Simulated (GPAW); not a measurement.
# Cost against accuracy in the optics of ZnSe (Stilleite)

Settings are changed, step by step, from a base run on ZnSe (Stilleite).

Method: DFT, PBE, plane-wave PAW (GPAW data sets), scalar-relativistic, RPA, optical limit, in GPAW 26.7.0.

## 1. The structure

The structure is cubic, space group F-43m (No. 216). The conventional cell has a = 5.668 Å, b = 5.668 Å, c = 5.668 Å, α = 90.00°, β = 90.00°, γ = 90.00°. Se has 4 Zn at 2.45 Å nearest. Zn has 4 Se at 2.45 Å nearest. Farther neighbours and most contacts between anions are not listed.

As a file:

```
Se Zn
1.0
     0.00000    2.83380    2.83380
     2.83380    0.00000    2.83380
     2.83380    2.83380    0.00000
Se Zn
1 1
Cartesian
  4.2507 4.2507 4.2507
  0.0000 0.0000 0.0000
```

## 2. Bands for the response

The response needs many more empty bands than the density does.

This step: DFT, PBE, plane-wave PAW (GPAW data sets), scalar-relativistic, bands at fixed density (GPAW 26.7.0).

nscf.py reads:

```python
from ase.dft.bandgap import bandgap
from gpaw import GPAW, FermiDirac

calc = GPAW('gs.gpw').fixed_density(kpts={'size': (13, 13, 13), 'gamma': True}, nbands=42, convergence={'bands': 36},
                                    occupations=FermiDirac(0.001), txt='nscf.txt')
print('gap (eV)', bandgap(calc, output=None)[0])
print('direct gap (eV)', bandgap(calc, direct=True, output=None)[0])
print('top band over the Fermi level (eV)', min(calc.get_eigenvalues(kpt=k)[35] for k in range(len(calc.get_ibz_k_points()))) - calc.get_fermi_level())
calc.write('full.gpw', mode='all')
```

Started as:

```
> OMP_NUM_THREADS=1 python nscf.py
```

Numbers of over 12 decimals in the logs are rounded to 6 here.

What it wrote:

```text
Diagonalizing LCAO Hamiltonian
Converting LCAO to pw mode
convergence criteria:
- Maximum integral of absolute [eigenst]ate change: 4e-08 eV^2 / valence electron
maximum number of iterations: 150

SCF iterations
|iter     |      energy | eigst |  dens |
|iter:   1||             | +3.79 |       |
|iter:   2||             | +2.69 |       |
|iter:   3||             | +2.02 |       |
[...]
|iter:  25||             | -6.91 |       |
|iter:  26||             | -7.19 |       |
|iter:  27||             | -7.47c|       |
SCF steps: 27
  __  _  _
 | _ |_)|_||  |
 |__||  | ||/\| - 26.7.0

Versions:
  Python: 3.12.14
  ASE:    3.29.0
  Numpy:  2.5.5
  Scipy:  1.18.1
  Libxc:  7.0.0

Input parameters:
  mode=PW(ecut=550.0),
  convergence={'bands': 36},
  gpts=array([24, 24, 24]),
  kpts=MonkhorstPack(size=(13, 13, 13), gamma=True),
  maxiter=150,
  nbands=42,
  occupations=Occupations(name='fermi-dirac', width=0.001, fixmagmom=False),
  parallel={},
  xc=XC(name='PBE')

--- standard output ---
gap (eV) 1.297815
direct gap (eV) 1.297815
top band over the Fermi level (eV) 33.928757
```

It took 3.9 min on 1 thread of Arm Neoverse V1, shared host; peak memory 0.25 GiB.

Read-outs, printed or worked out from the files:

- gap on the k-mesh: 1.298 eV
- direct gap on the mesh: 1.298 eV

## 3. Dielectric function, RPA

Transitions between filled and empty bands, summed over the zone, give the optical response, so mesh, band count and broadening shape it.

The induced potential is part of this response.

This step: DFT, PBE, plane-wave PAW (GPAW data sets), scalar-relativistic, RPA, optical limit (GPAW 26.7.0).

df.py reads:

```python
from gpaw.response.df import DielectricFunction

df = DielectricFunction('full.gpw', frequencies={'type': 'nonlinear', 'domega0': 0.03, 'omega2': 8},
                        ecut=70,
                        eta=0.12,
                        nbands=36,
                        txt='df.txt')
for direction in ['x']:
    df.get_dielectric_function(xc='RPA', direction=direction, filename=f'df_{direction}.csv')
```

Started as:

```
> OMP_NUM_THREADS=1 python df.py
```

What it wrote:

```text
Using integrator: PointIntegrator
NonLinearFrequencyDescriptor(from 0.000 to 53.489 eV, 474 points)
Nonperiodic BCs:  [False False False]
Using integrator: PointIntegrator
NonLinearFrequencyDescriptor(from 0.000 to 53.489 eV, 474 points)
Nonperiodic BCs:  [False False False]

Calculating chi0 body with:
    Ground state adapter containing:
    Number of spins: 1
    Number of kpoints: 2197
    Number of irreducible kpoints: 84
    Number of completely occupied states: 9
    Number of partially occupied states: 9

    Linear response parametrization:
    q_c: [0.0, 0.0, 0.0]
[...]
Calculating chi0 optical extensions with:
    Ground state adapter containing:
    Number of spins: 1
    Number of kpoints: 2197
    Number of irreducible kpoints: 84
    Number of completely occupied states: 9
    Number of partially occupied states: 9

    Linear response parametrization:
    Number of frequency points: 474
    Planewave cutoff: 70.0
    Number of bands: 36
    Number of planewaves: 59
    Broadening (eta): 0.12
Integrating chi0 head and wings.

Symmetries of q_c:
    Direct symmetries (Uq -> q): 24
    Indirect symmetries (TUq -> q): 24
In total 48 allowed symmetries.

84 groups of equivalent kpoints. 96.176604% reduction.

Integral kind: spectral function wings
```

Run time: 17 s. Hardware: 1 thread; peak memory 0.3 GiB.

Numbers from this step:

```
electronic dielectric constant ε∞, mean over x, y and z (by symmetry where fewer were run) : 6.822
```

The Im ε, E ∥ x has structure finer than the step of the table below, so its rows give means over 0.25 eV, whole bins alone (the curve runs from 0 to 14.0 eV). Peaks (eV: height): 3.893: 7.13, 5.367: 13.6, 5.816: 12.0, 7.097: 6.78.

Sum at mesh points, not converged in k; values under the direct gap are tails of Lorentzian lines. The Im ε, E ∥ x by photon energy; means over each step:

```csv
photon energy (eV),"Im ε, E ∥ x"
0.25,0.0254
0.50,0.0561
0.75,0.104
1.00,0.237
1.25,0.768
1.50,0.573
1.75,1.09
2.00,1.64
2.25,1.48
2.50,1.76
2.75,2.32
3.00,3.33
3.25,3.86
3.50,5.66
3.75,6.51
4.00,6.67
4.25,5.54
4.50,5.82
4.75,5.67
5.00,5.79
5.25,11.0
5.50,11.2
5.75,11.2
6.00,8.56
6.25,5.45
6.50,4.52
6.75,5.09
7.00,6.53
7.25,6.33
7.50,5.36
7.75,4.66
8.00,4.76
8.25,4.10
8.50,3.41
8.75,3.37
9.00,3.17
9.25,2.49
9.50,2.25
9.75,2.03
10.00,2.08
10.25,2.05
10.50,2.04
10.75,1.86
11.00,1.68
11.25,1.44
11.50,1.29
11.75,1.47
12.00,1.33
12.25,1.28
12.50,1.14
12.75,1.09
13.00,0.985
13.25,0.921
13.50,0.831
13.75,0.761
```

## 4. Scissors of 2 eV

The gap is opened by hand; the transitions move up and the static response falls.

df.py: that of step 3 with these lines changed.

```diff
@@ -6,2 +6,3 @@
                         nbands=36,
+                        eshift=2,
                         txt='df.txt')
```

Started as:

```
> OMP_NUM_THREADS=1 python df.py
```

What it wrote:

```text
Using integrator: PointIntegrator
NonLinearFrequencyDescriptor(from 0.000 to 53.489 eV, 474 points)
Nonperiodic BCs:  [False False False]
Using integrator: PointIntegrator
NonLinearFrequencyDescriptor(from 0.000 to 53.489 eV, 474 points)
Nonperiodic BCs:  [False False False]

Calculating chi0 body with:
    Ground state adapter containing:
    Number of spins: 1
    Number of kpoints: 2197
    Number of irreducible kpoints: 84
    Number of completely occupied states: 9
    Number of partially occupied states: 9

    Linear response parametrization:
    q_c: [0.0, 0.0, 0.0]
[...]
Calculating chi0 optical extensions with:
    Ground state adapter containing:
    Number of spins: 1
    Number of kpoints: 2197
    Number of irreducible kpoints: 84
    Number of completely occupied states: 9
    Number of partially occupied states: 9

    Linear response parametrization:
    Number of frequency points: 474
    Planewave cutoff: 70.0
    Number of bands: 36
    Number of planewaves: 59
    Broadening (eta): 0.12
Integrating chi0 head and wings.

Symmetries of q_c:
    Direct symmetries (Uq -> q): 24
    Indirect symmetries (TUq -> q): 24
In total 48 allowed symmetries.

84 groups of equivalent kpoints. 96.176604% reduction.

Integral kind: spectral function wings
```

Run time: 17 s. Hardware: 1 thread; peak memory 0.3 GiB.

Read-outs, printed or worked out from the files:

```
electronic dielectric constant ε∞, mean over x, y and z (by symmetry where fewer were run) : 5.157
main peak of Im epsilon, first axis                                                        : 7.369 eV
```

The Im ε has structure finer than the step of the table below, so its rows give means over 0.5 eV, whole bins alone (the curve runs from 0 to 14.0 eV). Peaks (eV: height): base run 3.89: 7.13, 5.37: 13.6, 5.82: 12.0, 7.10: 6.78; scissors of 2 eV 5.87: 7.14, 7.38: 13.7, 7.79: 12.1, 9.09: 6.86.

The runs together. Im ε against photon energy; means over each step:

| photon energy (eV) | base run | scissors of 2 eV |
| --- | --- | --- |
| 0.5 | 0.0580 | 0.0111 |
| 1.0 | 0.302 | 0.0233 |
| 1.5 | 0.700 | 0.0385 |
| 2.0 | 1.55 | 0.0604 |
| 2.5 | 1.82 | 0.102 |
| 3.0 | 3.17 | 0.337 |
| 3.5 | 5.40 | 0.729 |
| 4.0 | 6.45 | 1.57 |
| 4.5 | 5.68 | 1.85 |
| 5.0 | 6.66 | 3.20 |
| 5.5 | 11.4 | 5.44 |
| 6.0 | 8.65 | 6.50 |
| 6.5 | 4.68 | 5.73 |
| 7.0 | 6.29 | 6.72 |
| 7.5 | 5.41 | 11.5 |
| 8.0 | 4.59 | 8.74 |
| 8.5 | 3.51 | 4.75 |
| 9.0 | 3.10 | 6.35 |
| 9.5 | 2.21 | 5.50 |
| 10.0 | 2.07 | 4.66 |
| 10.5 | 2.00 | 3.59 |
| 11.0 | 1.67 | 3.18 |
| 11.5 | 1.36 | 2.26 |
| 12.0 | 1.37 | 2.12 |
| 12.5 | 1.16 | 2.05 |
| 13.0 | 0.988 | 1.72 |
| 13.5 | 0.834 | 1.40 |

ε∞ goes from 6.82 to 5.16, at about the same cost with the bands' step included (this step alone took 17 s, against 17 s).

## 5. Scissors of 3 eV

A scissors shift moves all empty bands up rigidly, as a cheap stand-in for the quasiparticle correction.

df.py: that of step 4 with these lines changed.

```diff
@@ -6,3 +6,3 @@
                         nbands=36,
-                        eshift=2,
+                        eshift=3,
                         txt='df.txt')
```

Started as:

```
> OMP_NUM_THREADS=1 python df.py
```

What it wrote:

```text
Using integrator: PointIntegrator
NonLinearFrequencyDescriptor(from 0.000 to 53.489 eV, 474 points)
Nonperiodic BCs:  [False False False]
Using integrator: PointIntegrator
NonLinearFrequencyDescriptor(from 0.000 to 53.489 eV, 474 points)
Nonperiodic BCs:  [False False False]

Calculating chi0 body with:
    Ground state adapter containing:
    Number of spins: 1
    Number of kpoints: 2197
    Number of irreducible kpoints: 84
    Number of completely occupied states: 9
    Number of partially occupied states: 9

    Linear response parametrization:
    q_c: [0.0, 0.0, 0.0]
[...]
Calculating chi0 optical extensions with:
    Ground state adapter containing:
    Number of spins: 1
    Number of kpoints: 2197
    Number of irreducible kpoints: 84
    Number of completely occupied states: 9
    Number of partially occupied states: 9

    Linear response parametrization:
    Number of frequency points: 474
    Planewave cutoff: 70.0
    Number of bands: 36
    Number of planewaves: 59
    Broadening (eta): 0.12
Integrating chi0 head and wings.

Symmetries of q_c:
    Direct symmetries (Uq -> q): 24
    Indirect symmetries (TUq -> q): 24
In total 48 allowed symmetries.

84 groups of equivalent kpoints. 96.176604% reduction.

Integral kind: spectral function wings
```

Run time: 17 s. Hardware: 1 thread; peak memory 0.3 GiB.

This step gave:

```
electronic dielectric constant ε∞, mean over x, y and z (by symmetry where fewer were run) : 4.672
main peak of Im epsilon, first axis                                                        : 8.370 eV
```

The Im ε has structure finer than the step of the table below, so its rows give means over 0.5 eV, whole bins alone (the curve runs from 0 to 14.0 eV). Peaks (eV: height): base run 3.89: 7.13, 5.37: 13.6, 5.82: 12.0, 7.10: 6.78; scissors of 3 eV 6.87: 7.18, 8.39: 13.5, 8.83: 12.0, 10.10: 6.87.

The runs together. Table of Im ε by photon energy; means over each step:

```
photon energy (eV)  base run  scissors of 3 eV
               0.5    0.0580           0.00690
               1.0     0.302            0.0143
               1.5     0.700            0.0226
               2.0      1.55            0.0329
               2.5      1.82            0.0466
               3.0      3.17            0.0673
               3.5      5.40             0.108
               4.0      6.45             0.342
               4.5      5.68             0.733
               5.0      6.66              1.57
               5.5      11.4              1.85
               6.0      8.65              3.21
               6.5      4.68              5.45
               7.0      6.29              6.51
               7.5      5.41              5.75
               8.0      4.59              6.75
               8.5      3.51              11.5
               9.0      3.10              8.77
               9.5      2.21              4.77
              10.0      2.07              6.37
              10.5      2.00              5.53
              11.0      1.67              4.70
              11.5      1.36              3.62
              12.0      1.37              3.20
              12.5      1.16              2.29
              13.0     0.988              2.14
              13.5     0.834              2.07
```

ε∞ goes from 6.82 to 4.67, at about the same cost with the bands' step included (this step alone took 17 s, against 17 s).

## 6. ALDA kernel

The adiabatic LDA kernel adds short-range exchange and correlation to the response; in crystals it binds no excitons.

This step: DFT, PBE, plane-wave PAW (GPAW data sets), scalar-relativistic, linear-response TDDFT with the ALDA kernel, optical limit (GPAW 26.7.0).

df.py reads:

```python
from gpaw.response.df import DielectricFunction

df = DielectricFunction('full.gpw', frequencies={'type': 'nonlinear', 'domega0': 0.03, 'omega2': 8},
                        ecut=70,
                        eta=0.12,
                        nbands=36,
                        txt='df.txt')
for direction in ['x']:
    df.get_dielectric_function(xc='ALDA', direction=direction, filename=f'df_{direction}.csv')
```

Started as:

```
> OMP_NUM_THREADS=1 python df.py
```

What it wrote:

```text
Using integrator: PointIntegrator
NonLinearFrequencyDescriptor(from 0.000 to 53.489 eV, 474 points)
Nonperiodic BCs:  [False False False]
Using integrator: PointIntegrator
NonLinearFrequencyDescriptor(from 0.000 to 53.489 eV, 474 points)
Nonperiodic BCs:  [False False False]

Calculating chi0 body with:
    Ground state adapter containing:
    Number of spins: 1
    Number of kpoints: 2197
    Number of irreducible kpoints: 84
    Number of completely occupied states: 9
    Number of partially occupied states: 9

    Linear response parametrization:
    q_c: [0.0, 0.0, 0.0]
[...]
Calculating chi0 optical extensions with:
    Ground state adapter containing:
    Number of spins: 1
    Number of kpoints: 2197
    Number of irreducible kpoints: 84
    Number of completely occupied states: 9
    Number of partially occupied states: 9

    Linear response parametrization:
    Number of frequency points: 474
    Planewave cutoff: 70.0
    Number of bands: 36
    Number of planewaves: 59
    Broadening (eta): 0.12
Integrating chi0 head and wings.

Symmetries of q_c:
    Direct symmetries (Uq -> q): 24
    Indirect symmetries (TUq -> q): 24
In total 48 allowed symmetries.

84 groups of equivalent kpoints. 96.176604% reduction.

Integral kind: spectral function wings
```

Elapsed: 19 s, on 1 thread; peak memory 0.68 GiB.

This step gave:

```
electronic dielectric constant ε∞, mean over x, y and z (by symmetry where fewer were run) : 7.183
```

The Im ε has structure finer than the step of the table below, so its rows give means over 0.5 eV, whole bins alone (the curve runs from 0 to 14.0 eV). Peaks (eV: height): base run 3.89: 7.13, 5.37: 13.6, 5.82: 12.0, 7.10: 6.78; ALDA kernel 3.89: 7.89, 5.37: 14.7, 5.77: 12.3, 7.04: 7.01.

The runs together. Im ε against photon energy; means over each step:

| photon energy (eV) | base run | ALDA kernel |
| --- | --- | --- |
| 0.5 | 0.0580 | 0.0621 |
| 1.0 | 0.302 | 0.317 |
| 1.5 | 0.700 | 0.738 |
| 2.0 | 1.55 | 1.65 |
| 2.5 | 1.82 | 1.99 |
| 3.0 | 3.17 | 3.52 |
| 3.5 | 5.40 | 6.07 |
| 4.0 | 6.45 | 7.10 |
| 4.5 | 5.68 | 6.27 |
| 5.0 | 6.66 | 7.67 |
| 5.5 | 11.4 | 12.2 |
| 6.0 | 8.65 | 8.53 |
| 6.5 | 4.68 | 4.79 |
| 7.0 | 6.29 | 6.57 |
| 7.5 | 5.41 | 5.49 |
| 8.0 | 4.59 | 4.67 |
| 8.5 | 3.51 | 3.51 |
| 9.0 | 3.10 | 3.07 |
| 9.5 | 2.21 | 2.20 |
| 10.0 | 2.07 | 2.13 |
| 10.5 | 2.00 | 1.99 |
| 11.0 | 1.67 | 1.61 |
| 11.5 | 1.36 | 1.35 |
| 12.0 | 1.37 | 1.33 |
| 12.5 | 1.16 | 1.10 |
| 13.0 | 0.988 | 0.939 |
| 13.5 | 0.834 | 0.796 |

ε∞ goes from 6.82 to 7.18, at about the same cost with the bands' step included (this step alone took 19 s, against 17 s).

## 7. ALDA kernel with scissors of 0.5 eV

df.py: that of step 6 with these lines changed.

```diff
@@ -6,2 +6,3 @@
                         nbands=36,
+                        eshift=0.5,
                         txt='df.txt')
```

Started as:

```
> OMP_NUM_THREADS=1 python df.py
```

What it wrote:

```text
Using integrator: PointIntegrator
NonLinearFrequencyDescriptor(from 0.000 to 53.489 eV, 474 points)
Nonperiodic BCs:  [False False False]
Using integrator: PointIntegrator
NonLinearFrequencyDescriptor(from 0.000 to 53.489 eV, 474 points)
Nonperiodic BCs:  [False False False]

Calculating chi0 body with:
    Ground state adapter containing:
    Number of spins: 1
    Number of kpoints: 2197
    Number of irreducible kpoints: 84
    Number of completely occupied states: 9
    Number of partially occupied states: 9

    Linear response parametrization:
    q_c: [0.0, 0.0, 0.0]
[...]
Calculating chi0 optical extensions with:
    Ground state adapter containing:
    Number of spins: 1
    Number of kpoints: 2197
    Number of irreducible kpoints: 84
    Number of completely occupied states: 9
    Number of partially occupied states: 9

    Linear response parametrization:
    Number of frequency points: 474
    Planewave cutoff: 70.0
    Number of bands: 36
    Number of planewaves: 59
    Broadening (eta): 0.12
Integrating chi0 head and wings.

Symmetries of q_c:
    Direct symmetries (Uq -> q): 24
    Indirect symmetries (TUq -> q): 24
In total 48 allowed symmetries.

84 groups of equivalent kpoints. 96.176604% reduction.

Integral kind: spectral function wings
```

It took 19 s on 1 thread; peak memory 0.68 GiB.

Numbers from this step:

| Quantity | Value |
| --- | --- |
| electronic dielectric constant ε∞, mean over x, y and z (by symmetry where fewer were run) | 6.571 |
| main peak of Im epsilon, first axis | 5.847 eV |

[end of part 1 of 2]

[Machine, clock and banner lines and Python warnings are left out of the logs.]

[Logs are printed without paths, hosts, clocks, repeated set-up lines and the standing remarks that a program may print on its own settings, such as how far it seeks lower states.]

[Hosts, paths, dates, database ids (printed as entryN), source tags and the programs' standing remarks are cut or masked in the printed files.]
